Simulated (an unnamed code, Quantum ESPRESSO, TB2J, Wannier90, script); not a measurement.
# MnPd: exchange couplings from Wannier functions, part 2 of 2

Aim: the exchange couplings of MnPd from a Wannier model by TB2J, checked against a sum over the plane-wave states themselves.

Quantum ESPRESSO, Wannier90 and TB2J, beside the unnamed code; PBE, plane waves, collinear spins.

So far. Step 2 (Self-consistent run): The run ends ferromagnetic, in the typed pattern.

In doubt: a PseudoDojo file used here is known to give poor structures and forces (step 7), which bears on pressures, cells, forces and phonons.

## Step 7: Couplings by TB2J, mesh 9×9×7

TB2J builds Green's functions from the two spin models and rotates the on-site exchange splitting of each magnetic atom.

Run with:

```
OMP_NUM_THREADS=1 wann2J.py --posfile POSCAR --efermi 17.4947 --kmesh 9 9 7 --elements Mn --prefix_up w_up --prefix_down w_dn --emin -9.2 --nz 60 --rcut 8 --np 1 --output_path TB2J_results > tb2j.out
```

Numbers of over 12 decimals in the logs are rounded to 6 here.

The program printed:

```text
TB2J version 0.9.22
Copyright (C) 2018-2026  TB2J group.
This software is distributed with the 2-Clause BSD License, without any warranty. For more details, see the LICENSE file delivered with this software.
Reading atomic structure from file ./POSCAR.
Reading Wannier90 hamiltonian: spin up.
Reading Wannier90 hamiltonian: spin down.
Starting to calculate exchange.
Using CPU for calculation.
starting to prepare eigenvalues and eigenvectors for 567 k-points...
Finished preparing eigenvalues and eigenvectors.
starting to prepare eigenvalues and eigenvectors for 567 k-points...
Finished preparing eigenvalues and eigenvectors.
A gap is found at -8.639577, set emin to it.
Green's function Calculation started.
All calculation finished. The results are in TB2J_results directory.
```

exchange.out, its first lines:

```text
==========================================================================================
Information:
Exchange parameters generated by TB2J 0.9.22
 Input from collinear Wannier90 data.
 Tight binding data from ./.
 Prefix of wannier function files:w_up and w_dn.
Warning: Please check if the noise level of Wannier function Hamiltonian to make sure it is much smaller than the exchange values.

Wannier90 WS interpolation: global ndegen Wigner-Seitz weights (scheme 1).

==========================================================================================
Cell (Angstrom):
2.87700000  0.00000000  0.00000000
0.00000000  2.87700000  0.00000000
0.00000000  0.00000000  3.58500000

==========================================================================================
Atoms:
(Note: charge and magmoms only count the wannier functions.)
Atom number        x             y             z       w_charge  w_magmom
Mn1             0.00000000    0.00000000    0.00000000    6.7514    4.1541
Pd1             1.43850000    1.43850000    1.79250000   10.2702    0.2751
Total                                                    17.0216    4.4292

==========================================================================================
Orbitals used in decomposition:
The name of the orbitals for the decomposition:
Mn1 : ['orb_1', 'orb_2', 'orb_3', 'orb_4', 'orb_5', 'orb_6', 'orb_7', 'orb_8', 'orb_9']

==========================================================================================
Exchange:
    i      j          R        J_iso(meV)          vector          distance(A)
----------------------------------------------------------------------------------------
   Mn1   Mn1   ( -1,   0,   0) -35.9017   (-2.877,  0.000,  0.000)  2.877
J_iso: -35.9017
Combined J tensor (meV) [J = Jiso*I + DMI_antisymmetric + Jani_symmetric]:
[[-35.902   0.      0.   ]
 [  0.    -35.902   0.   ]
 [  0.      0.    -35.902]]
----------------------------------------------------------------------------------------
   Mn1   Mn1   (  0,  -1,   0) -35.9017   ( 0.000, -2.877,  0.000)  2.877
J_iso: -35.9017
Combined J tensor (meV) [J = Jiso*I + DMI_antisymmetric + Jani_symmetric]:
[[-35.902   0.      0.   ]
 [  0.    -35.902   0.   ]
 [  0.      0.    -35.902]]
----------------------------------------------------------------------------------------
   Mn1   Mn1   (  0,   1,   0) -35.9017   ( 0.000,  2.877,  0.000)  2.877
J_iso: -35.9017
Combined J tensor (meV) [J = Jiso*I + DMI_antisymmetric + Jani_symmetric]:
[[-35.902   0.      0.   ]
 [  0.    -35.902   0.   ]
 [  0.      0.    -35.902]]
----------------------------------------------------------------------------------------
   Mn1   Mn1   (  1,   0,   0) -35.9017   ( 2.877,  0.000,  0.000)  2.877
J_iso: -35.9017
Combined J tensor (meV) [J = Jiso*I + DMI_antisymmetric + Jani_symmetric]:
[[-35.902   0.      0.   ]
 [  0.    -35.902   0.   ]
 [  0.      0.    -35.902]]
```

## Step 8: The force theorem without a model

The same theorem can be summed over the plane-wave states with the whole exchange field, which needs no model and serves as the reference.

input.yaml

```yaml
crystal:
  lattice:
    - [2.877, 0.0, 0.0]
    - [0.0, 2.877, 0.0]
    - [0.0, 0.0, 3.585]
  atoms:
    - { symbol: Mn, position: [0.0, 0.0, 0.0], spin: 3.5 }
    - { symbol: Pd, position: [0.5, 0.5, 0.5] }
magnetization:
  spin_polarized: true
kpoints:
  mp_grid: { grid: [7, 7, 6] }
scf:
  occupations: { method: fermi_dirac, width: 0.1 }
  max_iter: 120
hamiltonian:
  xc: pbe
  pseudopotentials: { kind: paw, paw: { folder: soft_1 } }
output:
  eigenstates:
    nscf_kmesh: { grid: [9, 9, 7] }
    top_band: c49
    exchange_couplings: { magnetic: [{ species: Mn }], moments: rigid }
```

Run with:

```
dft run input.yaml --threads 4 --pin off --max-ram 8192MiB --backend cpu --events-out ev --progress --plain --runs-dir out
```

The program printed:

```text
Engine: dft, aarch64-unknown-linux-gnu
Pseudopotentials: kind: paw
Pseudopotential: Mn, paw, valence charge 15, recommended cutoff 420 eV (normal), soft_1/Mn.paw
Pseudopotential: Pd, paw, valence charge 18, recommended cutoff 420 eV (normal), soft_1/Pd.paw
Functional definition: PBE
  parameter kappa = 0.804
  parameter beta = 0.066725
  exchange = pbe_x(kappa = kappa, mu = beta*pi^2/3)
[...]
k-point 0 ↑: bands = [... 13 lower, 14.7773, 15.0249, 15.7916, 16.4324, 16.7106, 16.7106, 21.0739, 27.5777, ... 2 higher]
  k-point 1 ↑: bands = [... 13 lower, 14.5876, 15.1125, 15.6861, 16.3307, 16.4205, 16.4205, 19.4518, 28.2855, ... 2 higher]
  k-point 2 ↑: bands = [... 13 lower, 14.4441, 15.3562, 15.4387, 15.7730, 15.7730, 16.0589, 16.9371, 30.1553, ... 2 higher]
  k-point 39 ↓: bands = [... 13 lower, 16.1733, 16.5750, 17.4718, 19.4999, 20.1001, 23.8352, 23.9001, 25.7556, ... 2 higher]
[key lines of the parts left out:]
SCF converged after 12 iterations
Magnetization: 4.3766 μB (18.6883 up, 14.3117 down)
Free energy (F): -10872.067462 eV
Fermi energy:    17.269639 eV
```

Run time: 4.7 s. Hardware: 4 threads; peak memory 0.42 GiB.

Both sets by shell (meV; means, or a range where the pairs of a shell differ clearly):

```tsv
pair	distance (Å)	pairs	TB2J	without a model
Mn-Mn	2.877	4	-35.9	-32.5
Mn-Mn	3.585	2	12.1	16.4
Mn-Mn	4.069	4	0.144	1.17
Mn-Mn	4.597	8	-3.21	-2.79
Mn-Mn	5.423	8	-0.590	-1.34
Mn-Mn	5.754	4	1.15	1.61
Mn-Mn	6.433	8	0.108	0.112
Mn-Mn	6.779	8	-0.106	0.0383
```

## Step 9: What came out

- J of Mn-Mn at 2.877 Å, TB2J (E = −Σ J e·e, ordered pairs): -35.9 meV
- J of Mn-Mn at 2.877 Å, without a model: -32.5 meV
- r.m.s. difference over the listed pairs: 14 % of the reference

For the strongest shell of the reference, Mn-Mn at 2.877 Å, TB2J gives -35.9 meV and the sum without a model -32.5 meV; over all listed pairs the two differ by 14 % of the reference (r.m.s.). That is under the 25 % taken as the bar, though single shells miss by more. TB2J takes the on-site part of the exchange splitting and leaves out spin-dependent hoppings, so its couplings hang on the Wannier functions. The reference is free of that choice, but its convergence in the mesh wasn't tested. Potentials (norm-conserving and PAW), meshes and smearings (0.05 and 0.1 eV) differ too, and the largest site moments are 3.94 and 3.90 μB. Summed over the listed shells with the signs of this state, the reference couplings are negative, so they speak against it. Pd carries a moment too, and its couplings are in neither set. Both rotate rigid moments at a frozen potential, which can miss size and sign. The typed state was kept; it was not shown to be the lowest, and a real sample may order otherwise.

[Logs and program files are shortened in this print: banners, set-up blocks, solver, clock and traceback lines can be left out without a mark of their own.]

[Logs are printed without paths, hosts, clocks, repeated set-up lines and the standing remarks that a program may print on its own settings, such as how far it seeks lower states.]

[Hosts, paths, dates, database ids (printed as entryN), source tags and the programs' standing remarks are cut or masked in the printed files.]

[Where a cell is said to come from a database of computed structures, the database is the Materials Project.]

[Lattice constants of own cells that a recipe calls measured were typed without a cited source.]

[This study's Quantum ESPRESSO runs used version 7.5.]
